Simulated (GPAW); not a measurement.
# O K ELNES/XANES of AlHO2 (delta-AlOOH, Pmn2_1) from DFT, part 2 of 4

Aim: the dependence of the O K near-edge features of AlHO2 (delta-AlOOH, Pmn2_1) on volume.

GPAW 26.7.0; X-ray absorption from dipole matrix elements to empty bands, plane-wave PAW LDA.

So far. Step 2 (The field without a hole): The mesh shows a gap of 5.91 eV, so the hole is first treated in a charged cell, without the excited electron.

**4. Spectrum with FCH, O atom 3**

The holes are 5.1 Å apart. In GPAW the data set carries the hole's charge, so charge=0 means a charged cell and charge=-1 a neutral one. The excited electron is left out and a uniform background balances the charge. After the field has converged, empty bands are computed with the density fixed and the dipole matrix elements are summed.

The absorber has 1 H at 1.05 Å, 2 Al at 1.96 Å and 1 Al at 2.03 Å (distorted tetrahedral, site symmetry m).

The input, xas.py:

```python
import numpy as np
from ase import Atoms
from ase.parallel import parprint, paropen
from gpaw import GPAW, PW, FermiDirac, Mixer, MixerDif, setup_paths
from gpaw.test import gen
setup_paths.insert(0, '.')
gen('O', name='fch1s', xcname='LDA', corehole=(1, 0, 1), write_xml=True)
from gpaw.mpi import world
world.barrier()

atoms = Atoms('Al4O8H4',
    cell=[[-2.83203, 4.22417, 0],
     [-2.83203, -4.22417, 0],
     [2.83203, 0, 4.71247]],
    scaled_positions=[[0.13745, 0.86255, 0.5],
     [0.63745, 0.36255, 0.5],
     [0.36255, 0.63745, 0],
     [0.86255, 0.13745, 0],
     [0.6761, 0.6769, 0.853],
     [0.1761, 0.1769, 0.853],
     [0.1769, 0.1761, 0.353],
     [0.6769, 0.6761, 0.353],
     [0.07735, 0.57865, 0.156],
     [0.57735, 0.07865, 0.156],
     [0.57865, 0.07735, 0.656],
     [0.07865, 0.57735, 0.656],
     [0.3416, 0.1418, 0.9834],
     [0.8416, 0.6418, 0.9834],
     [0.6418, 0.8416, 0.4834],
     [0.1418, 0.3416, 0.4834]],
    pbc=True)
atoms.calc = calc = GPAW(legacy_gpaw=True, mode=PW(500), xc='LDA', setups={4: 'fch1s'},
    kpts={'size': (4, 4, 4), 'gamma': True}, occupations=FermiDirac(0.02),
    charge=0, mixer=Mixer(0.1, 5, 50), maxiter=150,
    convergence={'density': 0.0001}, txt='scf.txt')
energy = atoms.get_potential_energy() + calc.get_reference_energy()
ef = calc.get_fermi_level()
out = dict(energy=energy, fermi=ef, forces=atoms.get_forces().tolist())
parprint(f'all-electron energy {energy:.4f} eV, Fermi level {ef:.4f} eV')
ev = np.array([[calc.get_eigenvalues(k, s) for k in range(len(calc.get_ibz_k_points()))] for s in range(calc.get_number_of_spins())])
out['homo'], out['lumo'], out['counts'] = ev[ev < ef].max(), ev[ev > ef].min(), sorted(set((ev < ef).sum((0, 2)).tolist()))
out['filled'] = (ev[:, 0] < ef).sum(1).tolist()

from ase.units import Ha
from gpaw.xas import dipole_matrix_elements
nb = int(calc.get_number_of_electrons() / 2) + 70
top, nb = nb, nb + 8 + nb // 12
nscf = calc.fixed_density(kpts={'size': (5, 5, 5), 'gamma': True}, nbands=nb,
    convergence={'bands': top, 'eigenstates': 1e-5}, maxiter=60, txt='nscf.txt')
cell = atoms.cell.array
ops = [cell.T @ U.T @ np.linalg.inv(cell.T) for U in nscf.wfs.kd.symmetry.op_scc]
filled = [32]  # bands filled in the ground state, by spin
E = np.arange(-6, 34, 0.1)
fwhm = np.interp(E, [4, 25], [0.9, 3.5])
Y, X, zero, highest = 0, 0, 1e9, 1e9
for spin in range(nscf.get_number_of_spins()):
    wfs = nscf.wfs
    A = dipole_matrix_elements(wfs.setups[4])
    eps = np.zeros((wfs.kd.nibzkpts, nb))
    d = np.zeros((3, A.shape[1], wfs.kd.nibzkpts, nb), complex)
    for kpt in wfs.kpt_u:
        if kpt.s == spin and 4 in kpt.P_ani:
            eps[kpt.k] = kpt.eps_n * Ha
            d[:, :, kpt.k] = (kpt.weight * wfs.nspins / 2) ** 0.5 * np.inner(A, kpt.P_ani[4])
    world.sum(eps)
    world.sum(d)
    T = np.einsum('amkn,bmkn->abkn', d, d.conj()).real
    T = sum(np.einsum('ai,ijkn,bj->abkn', R, T, R) for R in ops) / len(ops)
    empty = np.ones_like(eps, bool) & (np.arange(nb) >= filled[spin])
    zero, highest = min(zero, eps[empty].min()), min(highest, eps[:, top - 1].min())
    lines = [(eps, T, empty)] if spin == 0 else lines + [(eps, T, empty)]
for eps, T, empty in lines:
    f = np.einsum('aakn->akn', T).reshape(3, -1)
    x = eps.ravel() - zero
    w = np.interp(x, E, fwhm) / 2.35482
    g = np.exp(-0.5 * ((E[:, None] - x) / w) ** 2) / (w * (2 * np.pi) ** 0.5)
    Y = Y + (f * empty.ravel()) @ g.T
    X = X + (f * ~empty.ravel()) @ g.T
out.update(E=E.round(2).tolist(), xas=Y.tolist(), xes=X.tolist(), zero=zero, valid=highest - zero, nk=len(eps), nb=nb)
for i in range(0, len(E), 10):
    parprint(f'{E[i]:7.2f}', *(f'{v:10.3e}' for v in Y[:, i]))
import json
with paropen('out.json', 'w') as f:
    json.dump(out, f)
```

Run with:

```
$ OMP_NUM_THREADS=1 mpirun -n 2 gpaw python xas.py
```

Numbers of over 12 decimals in the logs are rounded to 6 here.

Output:

```text
Input parameters:
  convergence: {density: 0.0001}
  kpts: {gamma: True,
         size: (4, 4, 4)}
  maxiter: 150
  mixer: {backend: pulay,
          beta: 0.1,
          method: separate,
          nmaxold: 5,
          weight: 50}
  mode: {ecut: 500.0,
         name: pw}
  occupations: {fixmagmom: False,
                name: fermi-dirac,
                width: 0.02}
  setups: {4: fch1s}

Initialize ...

[... PAW data sets ...]

Reference energy: -42034.798884  # eV

Spin-paired calculation

[... convergence settings ...]
Symmetries present (total): 1
  [... symmetry matrices ...]

64 k-points: 4 x 4 x 4 Monkhorst-Pack grid + [1/8,1/8,1/8]
36 k-points in the irreducible part of the Brillouin zone
       k-points in crystal coordinates                weights
   0:     0.00000000    0.00000000    0.00000000          1/64
   1:     0.00000000    0.00000000    0.25000000          2/64
   2:     0.00000000    0.00000000    0.50000000          1/64
   3:     0.00000000    0.25000000   -0.25000000          2/64
   4:     0.00000000    0.25000000    0.00000000          2/64
   5:     0.00000000    0.25000000    0.25000000          2/64
   6:     0.00000000    0.25000000    0.50000000          2/64
   7:     0.00000000    0.50000000    0.00000000          1/64
   8:     0.00000000    0.50000000    0.25000000          2/64
   9:     0.00000000    0.50000000    0.50000000          1/64
          ...
  35:     0.50000000    0.50000000    0.50000000          1/64

Wave functions: Plane wave expansion
  Cutoff energy: 500.000 eV
  Number of coefficients (min, max): 2845, 2893
  Pulay-stress correction: 0.000000 eV/Ang^3 (de/decut=0.000000)
  Using FFTW library
  Wavefunction extrapolation:
    Improved wavefunction reuse through dual PAW basis

Occupation numbers: Fermi-Dirac:
  width: 0.0200  # eV

Eigensolver
   Davidson(niter=2)

Densities:
  Coarse grid: 27*27*30 grid
  Fine grid: 54*54*60 grid
  Total Charge: 1.000000

Density mixing:
  Method: separate
  Backend: pulay
  Linear mixing parameter: 0.1
  old densities: 5
  Width of damping distribution: 1.1
  Damping of long wavelength oscillations: 50

[... Hamiltonian set-up ...]
Number of atoms: 16
Number of atomic orbitals: 52
Number of bands in calculation: 43
Number of valence electrons: 64
Bands to converge: occupied

... initialized

Initializing position-dependent things.

Density initialized from atomic densities
Creating initial wave functions:
  43 bands from LCAO basis set

             H      H
            O    O O

             Al
        HO    OHO
          All

        Al O

Atomic positions and initial magnetic moments

Positions:
   0 Al    -1.416015   -3.062946    2.356235    ( 0.0000,  0.0000,  0.0000)
   1 Al    -1.416015    1.161224    2.356235    ( 0.0000,  0.0000,  0.0000)
   2 Al    -2.832030   -1.161224    0.000000    ( 0.0000,  0.0000,  0.0000)
   3 Al    -2.832030    3.062946    0.000000    ( 0.0000,  0.0000,  0.0000)
   4 O     -1.416015   -0.003379    4.019737    ( 0.0000,  0.0000,  0.0000)
   5 O      1.416015   -0.003379    4.019737    ( 0.0000,  0.0000,  0.0000)
   6 O     -0.000000    0.003379    1.663502    ( 0.0000,  0.0000,  0.0000)
[...]
13 H     -1.416015    0.843989    4.634243    ( 0.0000,  0.0000,  0.0000)
  14 H     -2.832030   -0.843989    2.278008    ( 0.0000,  0.0000,  0.0000)
  15 H     -0.000000   -0.843989    2.278008    ( 0.0000,  0.0000,  0.0000)

Unit cell:
           periodic     x           y           z      points  spacing
  1. axis:    yes   -2.832030    4.224170    0.000000    27     0.1559
  2. axis:    yes   -2.832030   -4.224170    0.000000    27     0.1559
  3. axis:    yes    2.832030    0.000000    4.712470    30     0.1571

  Lengths:   5.085667   5.085667   5.497978
  Angles:  106.669065 106.669065 112.321459

Effective grid spacing dv^(1/3) = 0.1728

iter:   1  -145.861061
iter:   2  -141.815036   -1.41  -0.80
iter:   3  -136.530420   -1.02  -0.90
iter:   4  -136.459051   -2.00  -1.23
iter:   5  -136.376471   -2.15  -1.45
iter:   6  -136.365496   -2.84  -2.21
iter:   7  -136.347663c  -3.60  -2.23
iter:   8  -136.347997c  -3.79  -2.61
iter:   9  -136.345671c  -4.17  -2.78
iter:  10  -136.345616c  -6.20  -3.28
iter:  11  -136.345582c  -5.97  -3.43
iter:  12  -136.345602c  -5.72  -3.59
iter:  13  -136.345581c  -5.79  -3.55
iter:  14  -136.345573c  -6.50  -3.79
iter:  15  -136.345570c  -6.95  -4.09c
iter:  16  -136.345570c  -7.94c -4.33c

Converged after 16 iterations.

Dipole moment: (14.448617, -0.033054, 2.606752) |e|*Ang

Energy contributions relative to reference atoms: (reference = -42034.798884)

Kinetic:        +79.653605
Potential:      -94.558730
External:        +0.000000
XC:            -121.633673
Entropy (-ST):   -0.000000
Local:           +0.193229
SIC:             +0.000000
--------------------------
Free energy:   -136.345570
Extrapolated:  -136.345570

Showing only first 2 kpts
 Kpt  Band  Eigenvalues  Occupancy
  0    30      4.86968    2.00000
  0    31      5.27581    2.00000
  0    32     10.46529    0.00000
  0    33     13.84787    0.00000

  1    30      4.74693    2.00000
  1    31      4.78945    2.00000
  1    32     11.30444    0.00000
[...]
Fermi level: 6.19088

Gap: 5.189 eV
Transition (v -> c):
  (s=0, k=0, n=31, [0.00, 0.00, 0.00]) -> (s=0, k=0, n=32, [0.00, 0.00, 0.00])
No difference between direct/indirect transitions

Forces in eV/Ang:
  0 Al   -0.00000   -0.29007    0.09023
  1 Al    0.00000    1.59514   -2.54576
  2 Al    1.96492   -1.55797    0.92749
  3 Al   -1.96492   -1.55797    0.92750
  4 O     0.00047   -0.64534   -0.83370
  5 O    -0.00018   -0.06734    0.00212
  6 O    -0.17325    0.07575   -0.07582
[...]
13 H    -0.00001    3.66836    2.44696
 14 H    -0.27191   -0.33093   -0.06125
 15 H     0.27190   -0.33093   -0.06124
Scalar-relativistic atomic LDA calculation for O (Oxygen, Z=8)
Core hole in 1s state (1s occupation: 1.0)
300 radial gridpoints.
|------------------------------------------------|
|------------------------------------------------|
[... the atom generator's iteration count ...]

Energy contributions:
-------------------------
Kinetic:      +54.046737
XC:            -5.876031
Potential:   -102.458324
-------------------------
Total:        -54.287618

state      eigenvalue         ekin         rmax
-----------------------------------------------
1s^1.0 :   -21.731873    30.611423        0.127
2s^2.0 :    -1.594915     4.066245        0.801
2p^4.0 :    -1.067100     3.825706        0.682
-----------------------------------------------
(units: Bohr and Hartree)

Generating PAW setup
Kinetic energy of the core from tauc = 30.636371
Cutoffs:
rc(s)=1.300
rc(p)=1.130
rc(d)=1.170
rc(vbar)=1.300
rc(comp)=1.260
rc(nct)=1.300

Kinetic energy of the core states: 30.611423
Charge: 1.0
Core electrons: 1.0
Valence electrons: 6.0
Pseudo-core charge: 0.000198
Shape function alpha=6.299
Pseudo-electron charge 5.280306
state    eigenvalue         norm
--------------------------------
2s(2) :    -1.594915     1.065643
*s    :    -0.594915
2p(4) :    -1.067100     0.787205
*p    :    -0.067100
*d    :     0.000000
--------------------------------

Diagonalizing with gridspacing h=0.050

state   all-electron     PAW
-------------------------------
2s:      -1.594915    -1.596334
2p:      -1.067100    -1.073375
*d:                   -0.060686
*f:                   -0.013559
-------------------------------
all-electron energy -42171.1445 eV, Fermi level 6.1909 eV
[...]
31.00  6.107e-05  4.394e-05  5.015e-05
  32.00  6.032e-05  5.034e-05  5.384e-05
  33.00  5.412e-05  5.714e-05  5.650e-05
```

Wall time 4.4 min (2 MPI ranks of Arm Neoverse V2, shared host); peak memory 0.58 GiB.

The O K spectrum, O atom 3, full core hole (charged cell) (energy from the lowest empty level; intensity scaled to a mean of 1 over the first 20 eV; polarised curves are means over the symmetry-equivalent atoms):

```
E (eV)  isotropic  ε ∥ x  ε ∥ y  ε ∥ z
  -2.0       0.00   0.00   0.00   0.00
  -1.5       0.00   0.00   0.00   0.00
  -1.0       0.00   0.00   0.00   0.00
  -0.5       0.00   0.00   0.00   0.00
   0.0       0.01   0.01   0.01   0.01
   0.5       0.04   0.04   0.04   0.05
   1.0       0.10   0.10   0.08   0.12
   1.5       0.24   0.25   0.17   0.30
   2.0       0.38   0.35   0.30   0.49
   2.5       0.73   0.62   0.57   0.99
   3.0       1.87   1.80   1.58   2.24
   3.5       3.32   3.32   3.30   3.35
   4.0       4.19   3.75   5.22   3.61
   4.5       3.27   2.67   4.54   2.58
   5.0       2.00   1.65   2.34   2.02
   5.5       1.74   1.39   1.70   2.13
   6.0       1.93   1.34   2.13   2.33
   6.5       2.33   1.57   2.85   2.57
   7.0       2.67   2.12   3.17   2.71
   7.5       2.48   2.21   2.91   2.33
   8.0       1.84   1.58   2.37   1.56
   8.5       1.28   0.99   1.80   1.04
   9.0       0.93   0.74   1.27   0.77
   9.5       0.69   0.64   0.86   0.58
  10.0       0.55   0.55   0.62   0.48
  10.5       0.46   0.46   0.47   0.47
  11.0       0.38   0.37   0.34   0.44
  11.5       0.30   0.30   0.22   0.38
  12.0       0.23   0.27   0.14   0.30
  12.5       0.21   0.30   0.09   0.23
  13.0       0.23   0.39   0.09   0.21
  13.5       0.28   0.50   0.10   0.23
  14.0       0.32   0.56   0.13   0.27
  14.5       0.34   0.55   0.17   0.31
  15.0       0.36   0.49   0.22   0.35
  15.5       0.37   0.43   0.29   0.39
  16.0       0.38   0.38   0.36   0.41
  16.5       0.40   0.36   0.42   0.42
  17.0       0.42   0.35   0.47   0.43
  17.5       0.43   0.36   0.50   0.44
  18.0       0.45   0.38   0.52   0.45
  18.5       0.47   0.41   0.53   0.45
  19.0       0.48   0.45   0.53   0.46
  19.5       0.50   0.50   0.53   0.47
  20.0       0.51   0.54   0.52   0.48
  20.5       0.53   0.57   0.52   0.51
  21.0       0.56   0.61   0.53   0.53
  21.5       0.58   0.64   0.55   0.55
  22.0       0.59   0.67   0.56   0.56
  22.5       0.60   0.68   0.56   0.56
  23.0       0.59   0.69   0.55   0.54
  23.5       0.57   0.67   0.53   0.51
  24.0       0.54   0.65   0.49   0.49
  24.5       0.51   0.62   0.45   0.46
  25.0       0.49   0.60   0.41   0.45
  25.5       0.48   0.59   0.39   0.45
  26.0       0.48   0.59   0.38   0.46
  26.5       0.48   0.60   0.38   0.47
  27.0       0.50   0.61   0.39   0.49
  27.5       0.51   0.62   0.40   0.51
  28.0       0.52   0.63   0.41   0.52
```

Main maxima below 24 eV (height): 4.0 eV (4.19), 7.1 eV (2.69) and 22.5 eV (0.60). A K edge sees empty p states on the absorber.

The hole costs E(hole) − E(ground) = 527.79 eV, and the lowest empty level of the hole cell on the spectrum's mesh lies at 10.47 eV, which puts the zero at 538.25 eV. One term is added: -8.83 eV, since the hole is spin-paired here and a spin-polarised one costs that much less in the free atom (computed apart). The photon energy is then 529.42 eV. The functional and the charged cell's background leave an error in such absolute values: in the free atom LDA prices this hole 4.1 eV below PBE (computed apart), and PBE is itself good to a few eV.

**5. Reference energy of the supercell**

The cell and mesh change for the next run, so it gets a reference energy of its own.

The cell differs from the one that the last finished run ended in (a 5.086 → 4.982 Å, b 5.086 → 4.982 Å, c 5.498 → 5.386 Å).

The input, scf.py:

```python
import numpy as np
from ase import Atoms
from ase.parallel import parprint, paropen
from gpaw import GPAW, PW, FermiDirac, Mixer, MixerDif, setup_paths
from gpaw.test import gen
setup_paths.insert(0, '.')
gen('O', name='nch1s', xcname='LDA', corehole=(1, 0, 0), write_xml=True)
from gpaw.mpi import world
world.barrier()

atoms = Atoms('Al4O8H4',
    cell=[[-2.77421725, 4.13793825, 0],
     [-2.77421725, -4.13793825, 0],
     [2.77421725, 0, 4.61627015]],
    scaled_positions=[[0.13745, 0.86255, 0.5],
     [0.63745, 0.36255, 0.5],
     [0.36255, 0.63745, 0],
     [0.86255, 0.13745, 0],
     [0.6761, 0.6769, 0.853],
     [0.1761, 0.1769, 0.853],
     [0.1769, 0.1761, 0.353],
     [0.6769, 0.6761, 0.353],
     [0.07735, 0.57865, 0.156],
     [0.57735, 0.07865, 0.156],
     [0.57865, 0.07735, 0.656],
     [0.07865, 0.57735, 0.656],
     [0.3416, 0.1418, 0.9834],
     [0.8416, 0.6418, 0.9834],
     [0.6418, 0.8416, 0.4834],
     [0.1418, 0.3416, 0.4834]],
    pbc=True)
atoms.calc = calc = GPAW(legacy_gpaw=True, mode=PW(500), xc='LDA', setups={4: 'nch1s'},
    kpts={'size': (5, 5, 5), 'gamma': True}, occupations=FermiDirac(0.02),
    charge=0, mixer=Mixer(0.1, 5, 50), maxiter=150,
    convergence={'density': 0.0001}, txt='scf.txt')
energy = atoms.get_potential_energy() + calc.get_reference_energy()
ef = calc.get_fermi_level()
out = dict(energy=energy, fermi=ef, forces=atoms.get_forces().tolist())
parprint(f'all-electron energy {energy:.4f} eV, Fermi level {ef:.4f} eV')
ev = np.array([[calc.get_eigenvalues(k, s) for k in range(len(calc.get_ibz_k_points()))] for s in range(calc.get_number_of_spins())])
out['homo'], out['lumo'], out['counts'] = ev[ev < ef].max(), ev[ev > ef].min(), sorted(set((ev < ef).sum((0, 2)).tolist()))
out['filled'] = (ev[:, 0] < ef).sum(1).tolist()
import json
with paropen('out.json', 'w') as f:
    json.dump(out, f)
```

Run with:

```
$ OMP_NUM_THREADS=1 mpirun -n 2 gpaw python scf.py
```

Output:

```text
Input parameters:
  convergence: {density: 0.0001}
  kpts: {gamma: True,
         size: (5, 5, 5)}
  maxiter: 150
  mixer: {backend: pulay,
          beta: 0.1,
          method: separate,
          nmaxold: 5,
          weight: 50}
  mode: {ecut: 500.0,
         name: pw}
  occupations: {fixmagmom: False,
                name: fermi-dirac,
                width: 0.02}
  setups: {4: nch1s}

Initialize ...

[...]
--------------------------------
2s(2) :    -0.872866     1.079797
*s    :     0.127134
2p(4) :    -0.337925     0.876472
*p    :     0.662075
*d    :     0.000000
--------------------------------

Diagonalizing with gridspacing h=0.050

state   all-electron     PAW
-------------------------------
2s:      -0.872866    -0.873954
2p:      -0.337925    -0.341740
*d:                    0.050276
*f:                    0.077289
-------------------------------
all-electron energy -42698.7693 eV, Fermi level 7.3144 eV
[key lines of the parts left out:]
Converged after 15 iterations.
Dipole moment: (14.619187, 0.000000, 2.186369) |e|*Ang
Free energy:   -113.303668
Fermi level: 7.31437
```

Wall time 95 s (2 MPI ranks); peak memory 0.34 GiB.

Reference energy: -42698.769 eV with the cores included.

[end of part 2 of 4]

[Banner, clock and machine lines of the logs are left out without a mark of their own.]

[Logs are printed without paths, hosts, clocks, repeated set-up lines and the standing remarks that a program may print on its own settings, such as how far it seeks lower states.]

[Hosts, paths, dates, database ids (printed as entryN), source tags and the programs' standing remarks are cut or masked in the printed files.]

[Lists of maxima count a maximum above −3 eV only where it reaches 4 % of the highest in the window and stands out from its surroundings by 2 % of it (1.5 % where it reaches 55 %); shoulders and weaker maxima are passed over, and of the rest the first, up to two pre-edge ones and the few strongest are named.]
